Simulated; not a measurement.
# Th3N4: photoexcited carriers and the lattice

What does a dense electron–hole plasma do to the lattice of Th3N4?

Calculated with an electronic-structure code; DFT PBEsol, scalar-relativistic, plane waves, PAW.

**1. Starting point**

It takes space group R-3m (No. 166, trigonal). The conventional cell has a = 3.875 Å, b = 3.875 Å, c = 27.390 Å, α = 90.00°, β = 90.00°, γ = 120.00°. Nearest to Th lie 6 N at 2.53 Å. Nearest to Th lie 7 N at 2.31 to 2.91 Å. N has 6 Th at 2.53 to 2.91 Å nearest. Nearest to N lie 4 Th at 2.31 to 2.47 Å. Farther neighbours and most contacts between anions are not listed.

Structure file:

```xyz
7
Lattice="1.9375 1.1186 9.1300 -1.9375 1.1186 9.1300 0.0000 -2.2372 9.1300" Properties=species:S:1:pos:R:3 pbc="T T T"
Th    1.9375    1.1186    9.1300
Th    0.0000    0.0000    6.0833
Th    0.0000    0.0000   21.3067
N     0.0000    0.0000   10.3151
N     0.0000    0.0000   17.0749
N     0.0000    0.0000    3.6155
N     0.0000    0.0000   23.7745
```

**2. Run at the given cell**

The cell keeps its given size, so that the results do not carry the functional's error in volume. The ions relax in it.

input.yaml

```yaml
crystal:
  lattice:
    - [1.9375, 1.118616, 9.13]
    - [-1.9375, 1.118616, 9.13]
    - [0.0, -2.237232, 9.13]
  atoms:
    - { symbol: Th, position: [1.0, 0.0, 0.0] }
    - { symbol: Th, position: [0.2221, 0.2221, 0.2221] }
    - { symbol: Th, position: [0.7779, 0.7779, 0.7779] }
    - { symbol: "N", position: [0.3766, 0.3766, 0.3766] }
    - { symbol: "N", position: [0.6234, 0.6234, 0.6234] }
    - { symbol: "N", position: [0.132, 0.132, 0.132] }
    - { symbol: "N", position: [0.868, 0.868, 0.868] }
kpoints:
  mp_grid: { grid: [9, 9, 9] }
hamiltonian:
  xc: pbesol
scf:
  occupations: { method: gaussian, width: 0.02 }
output:
  forces: true
  stress: true
  eigenvalues: true
  populations: true
  write_density: true
  write_potential: true
  elf: true
  volumetric_format: npy
relax:
  adjacent_minimum: "off"
  f_tol: 0.001
  max_steps: 60
```

On the command line:

```
dft run input.yaml --threads 4 --pin off --max-ram 9216MiB --backend cpu --events-out ev --progress --plain --runs-dir out
```

Numbers of over 12 decimals in the logs are rounded to 6 here.

Log:

```text
Warning: output.stress: scf.convergence.dr2_threshold = 1e-9 eV (the default of a walk held to its f_tol) is looser than the 7e-10 eV advised for a printed stress (1e-10 eV for each atom of the cell: 7). What an SCF threshold leaves in a stress goes as its square root, and in the free energy as the threshold itself, and one threshold admits the most on a small cell: [figures from the program's tests cut] Every solve  [...]
basis.fft_grid_basis auto: the FFT boxes are laid along the combinations [[1, -1, 0], [0, 1, 0], [0, -1, 1]] of the cell's own vectors, 3.875, 9.400 and 3.875 Å long. The dense box has 27×64×27 points. Along the cell's own vectors, as sized, it would have 64×64×64, 5.62 times as many. Of the 12 symmetry operations that the crystal satisfies within crystal.symmetry.tolerance (time reversal apart; of a slab, those that [...]
Th: projections on atomic orbitals take those of the free atom [Xe 4f14 5d10] 5f0 6s2 6p6 6d2 7s2, of charge +0.00 (hamiltonian.pseudopotentials.projection_atoms); the dataset's partial waves leave at most 9.8e-5 of an orbital's norm unspanned inside its sphere
Engine: dft, aarch64-unknown-linux-gnu
Pseudopotentials: kind: paw
Pseudopotential: Th, paw, valence charge 12, recommended cutoff 420 eV (normal), Th.paw
Pseudopotential: N, paw, valence charge 5, recommended cutoff 420 eV (normal), N.paw
Functional definition: PBEsol
  exchange = pbesol_x
  correlation = pbesol_c
Crystal: 7 atoms, lattice volume = 118.726 Å³
Basis set: ecut = 420 eV, 2335 PW (Γ), FFT grids on a1−a2, a2, −a2+a3, exchange–correlation on 54×128×54 points (8 copies of the dense FFT grid, shifted against one another)
Bands: 35, of which v1, the nominal top of the filled ones, is band 28 counted from 1 (27 counted from 0)
Symmetry: 12 space group operations
Space group: R-3m (ITA 166), of the structure as read, at distance tolerance 4.9e-5 Å
k-points: 85 of 729
Non-local potential: Th, projectors of the file, l = 0: 3, l = 1: 2, l = 2: 2, l = 3: 3
Non-local potential: N, projectors of the file, l = 0: 2, l = 1: 2, l = 2: 1
PAW form: soft (Blöchl's): semilocal exchange-correlation on the pseudo side does not see the compensation charge
PAW frozen core: Th, regenerated for the run's functional, and the local potential with it (the file was generated under x = pbe(κ = 0.804, μ = 0.219515), c = pbe(β = 0.066725))
PAW frozen core: N, regenerated for the run's functional, and the local potential with it (the file was generated under x = pbe(κ = 0.804, μ = 0.219515), c = pbe(β = 0.066725))
PAW one-centre angular grid: Th, 590 points (default); XC on 64 Gauss nodes
PAW one-centre angular grid: N, 110 points (default); XC on 64 Gauss nodes
Initial density: superposition of atomic densities (neutral atoms: chi_scale 0, normalization atom), corrected by the library's trained network
Initial wavefunctions: pseudopotential atomic-orbital guess
Functional: x = pbesol(κ = 0.804, μ = 0.123457), c = pbesol(β = 0.046)
SCF iter   1: F=—  HF=-40694.056717 eV  |F-HF|=—  |Δ(HF+E_count)|=         —  Δρ=1.27e-2  dr2=2.09e-1  ethr=1.77e-3  ⟨swp⟩=5.8  Hψ=13783  notcnv=0
preconditioner: auto → Resta (q_TF=auto, 2.407 Å⁻¹)  ε∞=5.4  [insulator: Δε(μ)=1.299 eV  Ē_g=11.438 eV  σ=0.020 eV  W_gap=1.00  n_scr=30 (ndim 8)  ℏωp=24.1 eV  f_vac=0.000  D(μ)=0.00/eV (n_scr^D=0)  ε∞_Penn≈5.4]
SCF iter   2: F=—  HF=-40694.021448 eV  |F-HF|=—  |Δ(HF+E_count)|=   3.53e-2  Δρ=4.23e-3  dr2=2.06e-2  ethr=3.74e-4  ⟨swp⟩=3.0  Hψ=5768  notcnv=0  defer=173
SCF iter   3: F=—  HF=-40694.018128 eV  |F-HF|=—  |Δ(HF+E_count)|=   3.32e-3  Δρ=1.52e-3  dr2=1.27e-3  ethr=3.68e-5  ⟨swp⟩=2.7  Hψ=4748  notcnv=0  defer=173
SCF iter   4: F=—  HF=-40694.018705 eV  |F-HF|=—  |Δ(HF+E_count)|=   5.77e-4  Δρ=6.31e-4  dr2=5.60e-4  ethr=2.27e-6  ⟨swp⟩=2.0  Hψ=4990  notcnv=0  defer=173
SCF iter   5: F=—  HF=-40694.018621 eV  |F-HF|=—  |Δ(HF+E_count)|=   8.36e-5  Δρ=1.15e-4  dr2=1.22e-5  ethr=1.00e-6  ⟨swp⟩=2.0  Hψ=3884  notcnv=0  defer=173
SCF iter   6: F=—  HF=-40694.018616 eV  |F-HF|=—  |Δ(HF+E_count)|=   4.83e-6  Δρ=2.57e-5  dr2=1.03e-6  ethr=2.17e-8  ⟨swp⟩=2.2  Hψ=4714  notcnv=0  defer=173
SCF iter   7: F=-40694.018616 eV  HF=-40694.018616 eV  |F-HF|=3.86e-10  |Δ(HF+E_count)|=   8.28e-8  Δρ=5.71e-6  dr2=4.53e-8  ethr=1.79e-10  ⟨swp⟩=17.0  Hψ=24025  notcnv=0
SCF 1 converged in 7 iterations: F = -40694.018616 eV  dr2 = 4.53e-8
  greatest PAW one-centre occupation: 0.980 electrons in one spin orbital (limit 2), on the Th atom at site 2 (counted from 0), in its partial waves of l = 0
relax step   1: F+E_penalty+E_count = -40694.01861629 eV  Δ(F+E_penalty+E_count) = +0.000e0 eV  max|allowed force component| = 1.497e-1 eV/Å  Δτ_max = 0.0000 Å  (7 SCF iters, dr2 threshold 1.00e-7 eV, accepted)
Initial density: handed on by an earlier stage of this run
Initial wavefunctions: those handed on with the density
iter 1 solved again at ethr=3.29e-5 eV; its pass at ethr=3.10e-3 eV (dr2=1.84e-2 eV) is discarded
SCF iter   1: F=—  HF=-40694.023726 eV  |F-HF|=—  |Δ(HF+E_count)|=         —  Δρ=2.72e-3  dr2=1.85e-2  ethr=3.29e-5  ⟨swp⟩=2.8  Hψ=9551  notcnv=0  defer=181
preconditioner: auto → Resta (q_TF=auto, 2.407 Å⁻¹)  ε∞=5.4  [insulator: Δε(μ)=1.407 eV  Ē_g=11.521 eV  σ=0.020 eV  W_gap=1.00  n_scr=30 (ndim 8)  ℏωp=24.1 eV  f_vac=0.000  D(μ)=0.00/eV (n_scr^D=0)  ε∞_Penn≈5.4]
SCF iter   2: F=—  HF=-40694.020338 eV  |F-HF|=—  |Δ(HF+E_count)|=   3.39e-3  Δρ=1.22e-3  dr2=2.35e-3  ethr=3.29e-5  ⟨swp⟩=2.9  Hψ=4284  notcnv=0  defer=181
SCF iter   3: F=—  HF=-40694.019799 eV  |F-HF|=—  |Δ(HF+E_count)|=   5.40e-4  Δρ=5.98e-4  dr2=4.75e-4  ethr=4.20e-6  ⟨swp⟩=2.0  Hψ=4464  notcnv=0  defer=181
SCF iter   4: F=—  HF=-40694.019682 eV  |F-HF|=—  |Δ(HF+E_count)|=   1.17e-4  Δρ=1.69e-4  dr2=3.21e-5  ethr=8.48e-7  ⟨swp⟩=2.0  Hψ=4202  notcnv=0  defer=181
SCF iter   5: F=—  HF=-40694.019681 eV  |F-HF|=—  |Δ(HF+E_count)|=   1.60e-6  Δρ=3.86e-5  dr2=2.33e-6  ethr=5.73e-8  ⟨swp⟩=2.4  Hψ=4382  notcnv=0  defer=181
SCF iter   6: F=—  HF=-40694.019681 eV  |F-HF|=—  |Δ(HF+E_count)|=   4.16e-7  Δρ=3.59e-5  dr2=1.79e-6  ethr=2.50e-9  ⟨swp⟩=18.5  Hψ=29007  notcnv=0
SCF iter   7: F=-40694.019681 eV  HF=-40694.019681 eV  |F-HF|=2.07e-9  |Δ(HF+E_count)|=   3.04e-7  Δρ=6.62e-6  dr2=5.01e-8  ethr=2.50e-9  ⟨swp⟩=10.3  Hψ=21409  notcnv=0
SCF 2 converged in 7 iterations: F = -40694.019681 eV  dr2 = 5.01e-8
relax step   2: F+E_penalty+E_count = -40694.01968080 eV  Δ(F+E_penalty+E_count) = -1.065e-3 eV  max|allowed force component| = 1.558e-1 eV/Å  Δτ_max = 0.0284 Å  (7 SCF iters, dr2 threshold 1.40e-6 eV, accepted)
SCF iter   1: F=—  HF=-40694.023290 eV  |F-HF|=—  |Δ(HF+E_count)|=         —  Δρ=1.05e-3  dr2=4.45e-3  ethr=9.58e-5  ⟨swp⟩=3.0  Hψ=6399  notcnv=0  defer=181
preconditioner: auto → Resta (q_TF=auto, 2.407 Å⁻¹)  ε∞=5.4  [insulator: Δε(μ)=1.404 eV  Ē_g=11.511 eV  σ=0.020 eV  W_gap=1.00  n_scr=30 (ndim 8)  ℏωp=24.1 eV  f_vac=0.000  D(μ)=0.00/eV (n_scr^D=0)  ε∞_Penn≈5.4]
SCF iter   2: F=—  HF=-40694.022587 eV  |F-HF|=—  |Δ(HF+E_count)|=   7.02e-4  Δρ=4.40e-4  dr2=4.77e-4  ethr=7.94e-6  ⟨swp⟩=3.0  Hψ=4799  notcnv=0  defer=180
SCF iter   3: F=—  HF=-40694.022499 eV  |F-HF|=—  |Δ(HF+E_count)|=   8.79e-5  Δρ=2.32e-4  dr2=6.53e-5  ethr=8.52e-7  ⟨swp⟩=2.0  Hψ=4089  notcnv=0  defer=180
SCF iter   4: F=—  HF=-40694.022489 eV  |F-HF|=—  |Δ(HF+E_count)|=   1.04e-5  Δρ=8.30e-5  dr2=7.63e-6  ethr=1.17e-7  ⟨swp⟩=2.0  Hψ=4143  notcnv=0  defer=180
SCF iter   5: F=-40694.022488 eV  HF=-40694.022488 eV  |F-HF|=5.07e-7  |Δ(HF+E_count)|=   6.20e-7  Δρ=2.32e-5  dr2=8.10e-7  ethr=2.71e-9  ⟨swp⟩=18.1  Hψ=30627  notcnv=0
SCF 3 converged in 5 iterations: F = -40694.022488 eV  dr2 = 8.10e-7
relax step   3: F+E_penalty+E_count = -40694.02248786 eV  Δ(F+E_penalty+E_count) = -2.807e-3 eV  max|allowed force component| = 4.896e-2 eV/Å  Δτ_max = 0.0208 Å  (5 SCF iters, dr2 threshold 1.52e-6 eV, accepted)
[...]
relax step   4: F+E_penalty+E_count = -40694.02256160 eV  Δ(F+E_penalty+E_count) = -7.374e-5 eV  max|allowed force component| = 7.650e-2 eV/Å  Δτ_max = 0.0044 Å  (6 SCF iters, dr2 threshold 2.37e-7 eV, accepted)
[...]
relax step   5: F+E_penalty+E_count = -40694.02282958 eV  Δ(F+E_penalty+E_count) = -2.680e-4 eV  max|allowed force component| = 5.489e-3 eV/Å  Δτ_max = 0.0026 Å  (4 SCF iters, dr2 threshold 5.78e-7 eV, accepted)
[...]
relax step   6: F+E_penalty+E_count = -40694.02283256 eV  Δ(F+E_penalty+E_count) = -2.980e-6 eV  max|allowed force component| = 1.657e-4 eV/Å  Δτ_max = 0.0005 Å  (5 SCF iters, dr2 threshold 1.88e-9 eV, accepted)
iter 1 solved again at ethr=2.20e-12 eV; its pass at ethr=3.10e-3 eV (dr2=1.23e-9 eV) is discarded
SCF iter   1: F=—  HF=-40694.022855 eV  |F-HF|=—  |Δ(HF+E_count)|=         —  Δρ=1.08e-6  dr2=1.27e-9  ethr=2.20e-12  ⟨swp⟩=2.5  Hψ=10338  notcnv=0
SCF iter   2: F=-40694.022833 eV  HF=-40694.022833 eV  |F-HF|=1.67e-10  |Δ(HF+E_count)|=   2.26e-5  Δρ=5.67e-7  dr2=3.77e-10  ethr=1.79e-12  ⟨swp⟩=6.0  Hψ=18417  notcnv=0
SCF 7 converged in 2 iterations: F = -40694.022833 eV  dr2 = 3.77e-10
relax step   7: F+E_penalty+E_count = -40694.02283256 eV  Δ(F+E_penalty+E_count) = -3.929e-10 eV  max|allowed force component| = 1.518e-4 eV/Å  Δτ_max = 0.0000 Å  (2 SCF iters, accepted)
SCF converged after 2 iterations
Free energy (F): -40694.022833 eV
Harris-Foulkes:  -40694.022833 eV  (|F-HF|=1.67e-10)
Internal energy: -40694.022833 eV  (E = F + TS)
E sigma→0 (E₀):  -40694.022833 eV
Fermi energy:    14.374845 eV
--- Per-component energies (eV) ---
  E_band       = 103.498775
  E_kinetic    = 1198.968172
  E_local      = -1622.259236  (includes V_loc(G=0)·N_el)
  E_nonlocal   = 663.383217
  E_hartree    = 461.266724
  E_xc         = -1399.909199
  E_vxc        = -842.091643  (∫ρ·V_xc dr)
  E_paw        = -36109.562686  (= ΣΔE_a)
  E_vpaw       = -217.035727  (= ΣTr[D̂ρ^β])
  E_aug_tail   = 0.000358  (compensation charges beyond the density's cutoff)
  E_ewald      = -3886.434563
  E_core_change = 0.524381  (= ΣΔE_core)
  E_smearing   = -0.000000  (= −TS)
  E_closure    = 0.000000  (closes the sum)
  Σ components = -40694.022833   (vs F -40694.022833, Δ=0.00e0)
--- Forces (eV/Å), atoms counted from 1 ---
  atom   1  Th     0.00000000    -0.00000000    -0.00000000
  atom   2  Th    -0.00000000    -0.00000000    -0.00015185
  atom   3  Th     0.00000000     0.00000000     0.00015185
  atom   4  N      0.00000000     0.00000000     0.00009527
  atom   5  N     -0.00000000    -0.00000000    -0.00009527
  atom   6  N      0.00000000     0.00000000    -0.00003913
  atom   7  N     -0.00000000    -0.00000000     0.00003913
  max |Σ_I F_I| component: 9.25e-18 eV/Å
--- Stress (GPa, compression-positive) ---
       -4.065415       0.000000       0.000000
        0.000000      -4.065415       0.000000
        0.000000       0.000000      -3.864510
  P = ⅓ Tr σ = -3.9984 GPa (-39.984 kbar)
--- Band table (eV; the first three rows and the last of 85) ---
  k-point 0: bands = [... 24 lower, 11.2933, 12.5853, 12.5853, 13.0724, 15.4019, 15.7731, 16.0375, 16.0375, ... 3 higher]
  k-point 1: bands = [... 24 lower, 11.8944, 12.2827, 12.5907, 12.9621, 15.4988, 15.5911, 16.1735, 16.3716, ... 3 higher]
  k-point 2: bands = [... 24 lower, 12.0960, 12.3084, 12.6590, 12.8461, 15.2726, 15.8201, 16.4754, 16.4871, ... 3 higher]
  k-point 84: bands = [... 24 lower, 11.8530, 12.3579, 12.6157, 12.9512, 15.6285, 15.9633, 16.2460, 16.2818, ... 3 higher]
--- Relaxed structure (7 steps of the walk, 7 accepted, 0 SCFs on fresh bases) ---
  F+E_penalty+E_count = -40694.02283256 eV   max|allowed force component| = 1.518e-4 eV/Å
  atoms:
    - { symbol: Th, position: [1.000000, -1.1102230246251565e-16, 0.0] }
    - { symbol: Th, position: [0.221741, 0.221741, 0.221741] }
    - { symbol: Th, position: [0.778259, 0.778259, 0.778259] }
    - { symbol: N, position: [0.376862, 0.376862, 0.376862] }
    - { symbol: N, position: [0.623138, 0.623138, 0.623138] }
    - { symbol: N, position: [0.132748, 0.132748, 0.132748] }
    - { symbol: N, position: [0.867252, 0.867252, 0.867252] }
--- Löwdin populations: 7 sites ---
  site symbol       q [e]
     0     Th     11.2606
     1     Th     11.2563
     2     Th     11.2563
     3      N      5.6095
     4      N      5.6095
     5      N      5.4376
     6      N      5.4376
  spilling = 0.002366 (of n_electrons = 56.000000)
```

Run time: 37 s. Hardware: 4 threads of Arm Neoverse V2, shared host; peak memory 0.65 GiB; 2.4 min of CPU time.

Step by step:

| step | energy less that of the first step (eV) | largest force component (eV/Å) |
| --- | --- | --- |
| 1 | 0.0000 | 0.1497 |
| 2 | -0.0011 | 0.1558 |
| 3 | -0.0039 | 0.0490 |
| 4 | -0.0039 | 0.0765 |
| 5 | -0.0042 | 0.0055 |
| 6 | -0.0042 | 0.0002 |
| 7 | -0.0042 | 0.0002 |

Forces are held to the 12 operations that the run works with; a distortion that breaks them can't arise in this run.

The atoms that moved most (Å):

| atom | dx | dy | dz | length |
| --- | --- | --- | --- | --- |
| N7 | 0.000 | 0.000 | -0.020 | 0.020 |
| N6 | 0.000 | 0.000 | 0.020 | 0.020 |
| Th3 | 0.000 | 0.000 | 0.010 | 0.010 |
| Th2 | 0.000 | 0.000 | -0.010 | 0.010 |
| N5 | 0.000 | 0.000 | -0.007 | 0.007 |
| N4 | 0.000 | 0.000 | 0.007 | 0.007 |

Final coordinates:

```xyz
7
Lattice="1.9375 1.1186 9.1300 -1.9375 1.1186 9.1300 0.0000 -2.2372 9.1300" Properties=species:S:1:pos:R:3 pbc="T T T"
Th    1.9375    1.1186    9.1300
Th    0.0000    0.0000    6.0735
Th    0.0000    0.0000   21.3165
N     0.0000    0.0000   10.3222
N     0.0000    0.0000   17.0678
N     0.0000    0.0000    3.6360
N     0.0000    0.0000   23.7540
```

Numbers from this step:

| Quantity | Value |
| --- | --- |
| free energy | -40694.0228 eV |
| pressure | -3.998 GPa |
| energy per atom | -5813.4318 eV |
| volume per atom | 16.96 Å³/atom |
| VBM k | 0, 0.3333, -0.3333 |
| CBM k | 0.1111, -0.3333, -0.3333 |
| gap on the ground-state mesh | 1.408 eV |
| direct gap on the ground-state mesh | 1.837 eV |

Electrostatic potential energy in the ac plane of the conventional cell at fractional y = 0.000, with atoms of Th and N within 0.2 Å of it. With pseudopotentials it is smooth inside the atoms' cores, unlike the true potential.

Values in eV, 24 rows by 14 columns, each cell a mean:
```
-40 -36 -24  -5   8  13  16  16  15  12   4 -13 -30 -38
 13  13  14  14  15  14  14  14  14  15  15  14  14  13
 -8   0  10  13  10   6   2   1   4   8  11  13   6  -4
-26 -14   4  14  14  13  12  11  12  14  15  12  -3 -20
-28 -23 -12   2  10  14  16  16  16  13   8  -4 -17 -26
-57 -54 -42 -14   4  12  15  16  14   9  -2 -26 -48 -56
  5   6   9  12  14  15  16  16  16  15  14  11   8   5
 16  16  15  14  11   8   6   5   7   9  12  14  16  16
-18  -8   7  14  12   9   7   6   8  11  13  12   1 -14
-14  -5   9  16  15  14  12  12  13  14  16  14   4 -10
 16  16  15  13  10   6   3   2   4   8  11  14  15  16
 16  16  16  15  14  13  12  12  12  14  15  16  16  16
 16  16  16  15  13  12  10  10  11  13  14  15  16  16
 16  16  15  13  10   7   4   3   5   8  12  14  16  16
-25 -13   5  15  16  14  13  13  13  15  16  13  -2 -20
 -7   0  10  14  11   8   5   4   6   9  13  13   7  -4
 16  16  15  14  12  10   8   7   9  11  13  15  16  16
 -3   0   5  10  14  15  16  16  16  15  12   8   3  -2
-60 -59 -46 -17   3  11  15  16  14   9  -3 -30 -53 -60
-17 -12  -3   6  12  15  16  17  16  14  10   3  -7 -15
-35 -21   2  14  14  12  10   9  10  12  14  11  -7 -29
  3   7  13  13  10   7   3   2   5   8  12  14  11   5
 10  11  13  14  15  15  15  15  15  15  14  13  12  11
-49 -45 -33 -10   6  13  16  16  15  11   1 -20 -39 -48
```
Columns run along a (3.9 Å; values clipped at the 3rd and 97th percentile), rows up along c (27.4 Å), edges of the conventional cell, whose origin can differ from the input's. Atoms in or near the plane, at fractional coordinates: Th at (0.00, 0.00), Th at (0.00, 0.22), Th at (0.00, 0.78), N at (0.00, 0.38), N at (0.00, 0.62), N at (0.00, 0.13), N at (0.00, 0.87).

ELF in the ac plane of the conventional cell at fractional y = 0.000, with atoms of Th and N within 0.2 Å of it. It is the smooth field of the valence electrons, not physical close to the nuclei.

Values, 24 rows by 14 columns, each cell a mean:
```
0.51 0.57 0.62 0.50 0.28 0.25 0.34 0.38 0.31 0.24 0.37 0.57 0.62 0.53
0.21 0.18 0.12 0.11 0.17 0.27 0.34 0.36 0.32 0.23 0.14 0.11 0.14 0.20
0.63 0.66 0.58 0.35 0.23 0.32 0.48 0.53 0.41 0.24 0.24 0.46 0.63 0.65
0.50 0.63 0.68 0.52 0.26 0.16 0.17 0.19 0.15 0.17 0.36 0.62 0.69 0.58
0.51 0.53 0.51 0.36 0.21 0.27 0.45 0.52 0.37 0.21 0.25 0.43 0.53 0.52
0.29 0.46 0.72 0.67 0.35 0.17 0.19 0.22 0.17 0.20 0.50 0.74 0.64 0.37
0.32 0.30 0.26 0.21 0.22 0.28 0.35 0.36 0.33 0.26 0.20 0.23 0.28 0.31
0.23 0.18 0.13 0.12 0.18 0.27 0.35 0.37 0.32 0.23 0.14 0.11 0.15 0.21
0.60 0.68 0.66 0.47 0.28 0.23 0.28 0.30 0.25 0.22 0.34 0.56 0.69 0.64
0.61 0.67 0.66 0.51 0.30 0.16 0.11 0.10 0.12 0.20 0.39 0.59 0.68 0.65
0.16 0.13 0.10 0.11 0.17 0.27 0.34 0.36 0.32 0.24 0.14 0.10 0.11 0.15
0.04 0.05 0.07 0.11 0.15 0.18 0.21 0.22 0.20 0.17 0.13 0.09 0.06 0.05
0.04 0.05 0.07 0.11 0.16 0.21 0.24 0.25 0.23 0.19 0.14 0.09 0.06 0.05
0.24 0.20 0.14 0.12 0.17 0.25 0.32 0.34 0.29 0.21 0.13 0.12 0.17 0.23
0.56 0.68 0.73 0.59 0.35 0.16 0.09 0.08 0.11 0.23 0.45 0.66 0.72 0.62
0.64 0.66 0.58 0.38 0.23 0.24 0.33 0.36 0.30 0.23 0.28 0.48 0.63 0.66
0.16 0.13 0.11 0.12 0.18 0.27 0.33 0.35 0.31 0.24 0.16 0.11 0.11 0.14
0.42 0.41 0.35 0.26 0.21 0.26 0.31 0.33 0.29 0.23 0.21 0.30 0.38 0.41
0.22 0.42 0.72 0.70 0.37 0.19 0.24 0.28 0.21 0.23 0.52 0.75 0.61 0.30
0.55 0.53 0.45 0.29 0.17 0.24 0.41 0.47 0.34 0.20 0.21 0.37 0.50 0.55
0.49 0.66 0.75 0.58 0.28 0.17 0.22 0.24 0.20 0.20 0.40 0.67 0.73 0.57
0.63 0.61 0.49 0.28 0.18 0.28 0.44 0.49 0.39 0.24 0.20 0.37 0.55 0.63
0.24 0.20 0.15 0.13 0.20 0.31 0.39 0.41 0.36 0.26 0.15 0.13 0.17 0.23
0.43 0.52 0.67 0.58 0.32 0.22 0.27 0.30 0.24 0.22 0.43 0.65 0.62 0.46
```
Columns run along a (3.9 Å), rows up along c (27.4 Å), edges of the conventional cell, whose origin can differ from the input's. Atoms in or near the plane, at fractional coordinates: Th at (0.00, 0.00), Th at (0.00, 0.22), Th at (0.00, 0.78), N at (0.00, 0.38), N at (0.00, 0.62), N at (0.00, 0.13), N at (0.00, 0.87).

Valence density in the ac plane of the conventional cell at fractional y = 0.000, with atoms of Th and N within 0.2 Å of it. It is the smooth field of the valence electrons, not physical close to the nuclei.

Ten even steps from '0' (0.0 e/Å³) to '9' (2.7 e/Å³), each cell a mean:
```
34321000001333
00000000000000
54210111110134
86310000000247
33210000001233
34531000002443
10000000000001
00000111100000
75310000000146
64210000000135
00000111110000
00000001000000
00000011100000
00000111100000
86310000000247
54210011100134
00000011100000
11100000000011
34531000002453
33210000000123
98410000001259
32100111100123
00000000000000
34421000001344
```
Columns run along a (3.9 Å), rows up along c (27.4 Å), edges of the conventional cell, whose origin can differ from the input's. Atoms in or near the plane, at fractional coordinates: Th at (0.00, 0.00), Th at (0.00, 0.22), Th at (0.00, 0.78), N at (0.00, 0.38), N at (0.00, 0.62), N at (0.00, 0.13), N at (0.00, 0.87).

(Part 1 of 2 ends here.)

[Launcher and loader lines and one remark on files are left out of these logs.]

[Logs are printed without paths, hosts, clocks, repeated set-up lines and the standing remarks that a program may print on its own settings, such as how far it seeks lower states.]

[Hosts, paths, dates, database ids (printed as entryN), source tags and the programs' standing remarks are cut or masked in the printed files.]
